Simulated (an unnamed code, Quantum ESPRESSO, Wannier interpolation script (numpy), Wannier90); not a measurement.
# Berry curvature and Hall response of Fe, part 2 of 4

Wanted: a Wannier model of Fe with spin–orbit coupling, checked against the run, and its Hall response.

Quantum ESPRESSO and Wannier90; PBEsol, plane waves, spinors with spin–orbit coupling; Wannier interpolation.

So far. Step 2 (The state with spin–orbit coupling): The run ends ferromagnetic, in the typed pattern.

The database entry behind the starting cell differs from later determinations by our own check (an axis about 0.7 % long against later determinations), so it need not match the best structure at ambient conditions.

## Step 7: Check of the interpolation

Level of this step: PBEsol plane-wave DFT on spinors with spin-orbit coupling, PseudoDojo norm-conserving fully relativistic potentials; Wannier interpolation (Wannier90).

Before any sum the model is held against the path.

Contents of w.win:

```
(the same file with)
geninterp = true
```

The run is started by

```console
$ OMP_NUM_THREADS=1 postw90.x w > geninterp.out
```

The program printed:

```text
[excerpt: banners, tables of k-points and intermediate centres left out]
                                    SYSTEM
                                    ------
                              Lattice Vectors (Ang)
                    a_1    -1.443000   1.443000   1.443000
                    a_2     1.443000  -1.443000   1.443000
                    a_3     1.443000   1.443000  -1.443000
                   Unit Cell Volume:      12.01874  (Ang^3)
                        Reciprocal-Space Vectors (Ang^-1)
                    b_1     0.000000   2.177126   2.177126
                    b_2     2.177126   0.000000   2.177126
                    b_3     2.177126   2.177126   0.000000
 *----------------------------------------------------------------------------*
 |   Site       Fractional Coordinate          Cartesian Coordinate (Ang)     |
 +----------------------------------------------------------------------------+
 | fe   1   0.00000   0.00000   0.00000   |    0.00000   0.00000   0.00000    |
 *----------------------------------------------------------------------------*
 *-------------------------------- POSTW90 -----------------------------------*
 |  Number of Wannier Functions               :                18             |
 |  Number of electrons per state             :                 1             |
 |  Scissor shift applied to conduction bands :             0.000             |
 |  Number of valence bands                   :       not defined             |
 |  Fermi energy (eV)                         :             0.000             |
 |  Output verbosity (1=low, 5=high)          :                 1             |
 |  Timing Level (1=low, 5=high)              :                 1             |
 |  Optimisation (0=memory, 3=speed)          :                 3             |
[... cut ...]
 |  Global interpolation k-points defined     :                 F             |
 *----------------------------------------------------------------------------*
 *----------------------------------------------------------------------------*
 *------------------------Generic Band Interpolation--------------------------*
 |  Compute Properties at given k-points      :                 T             |
 |  Calculate band gradients                  :                 F             |
 |  Write data into a single file             :                 T             |
 *----------------------------------------------------------------------------*
 *---------------------------------- K-MESH ----------------------------------*
 +----------------------------------------------------------------------------+
 |                    Distance to Nearest-Neighbour Shells                    |
 |                    ------------------------------------                    |
 |          Shell             Distance (Ang^-1)          Multiplicity         |
 |          -----             -----------------          ------------         |
 +----------------------------------------------------------------------------+
 | The b-vectors are chosen automatically                                     |
 | The following shells are used:                       1                     |
 +----------------------------------------------------------------------------+
 |                        Shell   # Nearest-Neighbours                        |
 |                        -----   --------------------                        |
 |                          1              12                                 |
 +----------------------------------------------------------------------------+
 | Completeness relation is fully satisfied [Eq. (B1), PRB 56, 12847 (1997)]  |
 +----------------------------------------------------------------------------+
 |                  b_k Vectors (Ang^-1) and Weights (Ang^2)                  |
 |                  ----------------------------------------                  |
 |            No.         b_k(x)      b_k(y)      b_k(z)        w_b           |
 |            ---        --------------------------------     --------        |
 +----------------------------------------------------------------------------+
 |                           b_k Directions (Ang^-1)                          |
 |                           -----------------------                          |
 |            No.           x           y           z                         |
 |            ---        --------------------------------                     |
 +----------------------------------------------------------------------------+
 Reading restart information from file w.chk :
 written on   at 21:06:41 ... done
 *---------------------------------------------------------------------------*
 |                      Generic Band Interpolation routines                  |
 *---------------------------------------------------------------------------*
 |                                All done.                                  |
 *---------------------------------------------------------------------------*
 All done: postw90 exiting
```

Wannier model against the run's bands. Electronic bands along the path, in eV, zero at the Fermi level; # counts the bands kept:

| point | #5 | #6 | #7 | #8 | #9 | #10 | #11 | #12 |
| --- | --- | --- | --- | --- | --- | --- | --- | --- |
| Γ | -2.20 | -1.09 | -1.08 | -0.11 | -0.09 | -0.06 | 1.80 | 1.80 |
| halfway | -1.82 | -1.13 | -0.49 | 0.11 | 0.26 | 0.27 | 1.16 | 2.68 |
| H | 0.00 | 0.04 | 0.07 | 2.46 | 2.50 | 2.53 | 10.29 | 10.38 |
| halfway | -1.69 | -1.30 | 0.15 | 0.21 | 0.91 | 2.62 | 5.58 | 6.74 |
| N | -1.03 | -0.90 | 0.27 | 0.48 | 0.54 | 1.68 | 2.05 | 2.78 |
| halfway | -1.25 | -1.09 | -1.01 | -0.71 | -0.41 | 1.20 | 1.49 | 1.89 |
| Γ | -2.20 | -1.09 | -1.08 | -0.11 | -0.09 | -0.06 | 1.80 | 1.80 |
| halfway | -1.11 | -1.06 | -0.98 | -0.96 | -0.03 | 1.76 | 1.79 | 2.16 |
| P | -1.55 | -1.55 | -0.88 | -0.87 | 2.08 | 2.08 | 9.10 | 9.56 |
| halfway | -1.57 | -1.12 | -0.61 | -0.59 | 1.82 | 1.84 | 8.40 | 8.46 |
| H | 0.00 | 0.04 | 0.07 | 2.46 | 2.50 | 2.53 | 10.29 | 10.38 |

The same for DFT:

| point | #5 | #6 | #7 | #8 | #9 | #10 | #11 | #12 |
| --- | --- | --- | --- | --- | --- | --- | --- | --- |
| Γ | -2.20 | -1.09 | -1.08 | -0.11 | -0.09 | -0.06 | 1.80 | 1.80 |
| H | -0.01 | 0.03 | 0.06 | 2.45 | 2.48 | 2.52 | 9.31 | 9.37 |
| N | -1.03 | -0.90 | 0.27 | 0.48 | 0.56 | 1.68 | 2.05 | 2.77 |
| Γ | -2.20 | -1.09 | -1.08 | -0.11 | -0.09 | -0.06 | 1.80 | 1.80 |
| P | -1.53 | -1.53 | -0.87 | -0.87 | 2.09 | 2.09 | 8.20 | 8.23 |
| H | -0.01 | 0.03 | 0.06 | 2.45 | 2.48 | 2.52 | 9.31 | 9.37 |

Read from the output:

| Property | Result |
| --- | --- |
| miss along the path near the Fermi energy, r.m.s. | 0.0065 eV |
| miss along the path near the Fermi energy, largest | 0.052 eV |

## Step 8: Hall conductivity by postw90

postw90 sums the same curvature point by point at zero temperature, here on a coarse mesh as a check of size and sign.

Contents of w.win:

```
(the same file with)
berry = true
berry_task = ahc
berry_kmesh = 21 21 21
berry_curv_adpt_kmesh = 3
berry_curv_adpt_kmesh_thresh = 50
fermi_energy_min = 16.1100
fermi_energy_max = 18.1100
fermi_energy_step = 0.1
```

The run is started by

```console
$ OMP_NUM_THREADS=1 mpirun -n 2 postw90.x w > ahc.out
```

The program printed:

```text
[excerpt: banners, tables of k-points and intermediate centres left out]
                                    SYSTEM
                                    ------
                              Lattice Vectors (Ang)
                    a_1    -1.443000   1.443000   1.443000
                    a_2     1.443000  -1.443000   1.443000
                    a_3     1.443000   1.443000  -1.443000
                   Unit Cell Volume:      12.01874  (Ang^3)
                        Reciprocal-Space Vectors (Ang^-1)
                    b_1     0.000000   2.177126   2.177126
                    b_2     2.177126   0.000000   2.177126
                    b_3     2.177126   2.177126   0.000000
 *----------------------------------------------------------------------------*
 |   Site       Fractional Coordinate          Cartesian Coordinate (Ang)     |
 +----------------------------------------------------------------------------+
 | fe   1   0.00000   0.00000   0.00000   |    0.00000   0.00000   0.00000    |
 *----------------------------------------------------------------------------*
 *-------------------------------- POSTW90 -----------------------------------*
 |  Number of Wannier Functions               :                18             |
 |  Number of electrons per state             :                 1             |
 |  Scissor shift applied to conduction bands :             0.000             |
 |  Number of valence bands                   :       not defined             |
 |  Fermi energy     :      21 steps from   16.110 to   18.110 eV             |
 |  Output verbosity (1=low, 5=high)          :                 1             |
 |  Timing Level (1=low, 5=high)              :                 1             |
 |  Optimisation (0=memory, 3=speed)          :                 3             |
[... cut ...]
 ==========     0.1649     0.1649  -883.9075
 Fermi energy (ev):   17.1100
  Points triggering refinement:   22( 0.24%)
 AHC (S/cm)       x          y          z
 ==========    -1.3706    -1.3706  -583.0016
 Fermi energy (ev):   17.2100
  Points triggering refinement:    8( 0.09%)
 AHC (S/cm)       x          y          z
 ==========     0.1181     0.1181  -410.8565
 Fermi energy (ev):   17.3100
  Points triggering refinement:    0( 0.00%)
 AHC (S/cm)       x          y          z
 ==========     0.0000     0.0000  -386.2434
 Fermi energy (ev):   17.4100
  Points triggering refinement:   24( 0.26%)
 AHC (S/cm)       x          y          z
 ==========    -1.3866    -1.3866  -397.3702
 Fermi energy (ev):   17.5100
  Points triggering refinement:    8( 0.09%)
 AHC (S/cm)       x          y          z
 ==========    -0.2692    -0.2692  -344.4845
 Fermi energy (ev):   17.6100
  Points triggering refinement:    0( 0.00%)
 AHC (S/cm)       x          y          z
 ==========     0.0000     0.0000  -368.1616
 Fermi energy (ev):   17.7100
  Points triggering refinement:    0( 0.00%)
 AHC (S/cm)       x          y          z
 ==========    -0.0000     0.0000  -322.5207
 Fermi energy (ev):   17.8100
  Points triggering refinement:    8( 0.09%)
 AHC (S/cm)       x          y          z
 ==========    -0.0487    -0.0487  -427.1624
 Fermi energy (ev):   17.9100
  Points triggering refinement:    0( 0.00%)
 AHC (S/cm)       x          y          z
 ==========    -0.0000     0.0000  -342.1531
 Fermi energy (ev):   18.0100
  Points triggering refinement:    0( 0.00%)
 AHC (S/cm)       x          y          z
 ==========     0.0000     0.0000  -334.9882
 Fermi energy (ev):   18.1100
  Points triggering refinement:    0( 0.00%)
 AHC (S/cm)       x          y          z
 ==========    -0.0000     0.0000  -249.1052
 All done: postw90 exiting
```

T = 0 K, mesh [21, 21, 21]. Table of anomalous Hall conductivity by shift of the Fermi energy, zero at the Fermi energy typed for the model:

| shift of the Fermi energy (eV) | yz = zx (S/cm) | xy (S/cm) |
| --- | --- | --- |
| -1.000 | 2.2 | -704 |
| -0.900 | -20.1 | -454 |
| -0.800 | 0.5 | 647 |
| -0.700 | 2.5 | -24 |
| -0.600 | 0.6 | 0.1 |
| -0.500 | 10 | -12.2 |
| -0.400 | 0.7 | -166 |
| -0.300 | 0 | -312 |
| -0.200 | 1.9 | -352 |
| -0.100 | 0.2 | -884 |
| 0.000 | -1.4 | -583 |
| 0.100 | 0.1 | -411 |
| 0.200 | 0 | -386 |
| 0.300 | -1.4 | -397 |
| 0.400 | -0.3 | -344 |
| 0.500 | 0 | -368 |
| 0.600 | 0 | -322 |
| 0.700 | 0 | -427 |
| 0.800 | 0 | -342 |
| 0.900 | 0 | -335 |
| 1.000 | 0 | -249 |

The scan is centred on the Fermi energy typed for the model. At zero temperature and on this coarse mesh it is a rough check: at zero shift it gives (-1, -1, -583) S/cm, and the dense sum at 300 K, made further on, gives (0, 0, -750).

(Part 2 of 4 ends here.)

[Logs and program files are shortened in this print: banners, set-up blocks, solver, clock and traceback lines can be left out without a mark of their own.]

[Logs are printed without paths, hosts, clocks, repeated set-up lines and the standing remarks that a program may print on its own settings, such as how far it seeks lower states.]

[Hosts, paths, dates, database ids (printed as entryN), source tags and the programs' standing remarks are cut or masked in the printed files.]

[Where a cell is said to come from a database of computed structures, the database is the Materials Project.]

[Lattice constants of own cells that a recipe calls measured were typed without a cited source.]

[This study's Quantum ESPRESSO runs used version 7.5.]
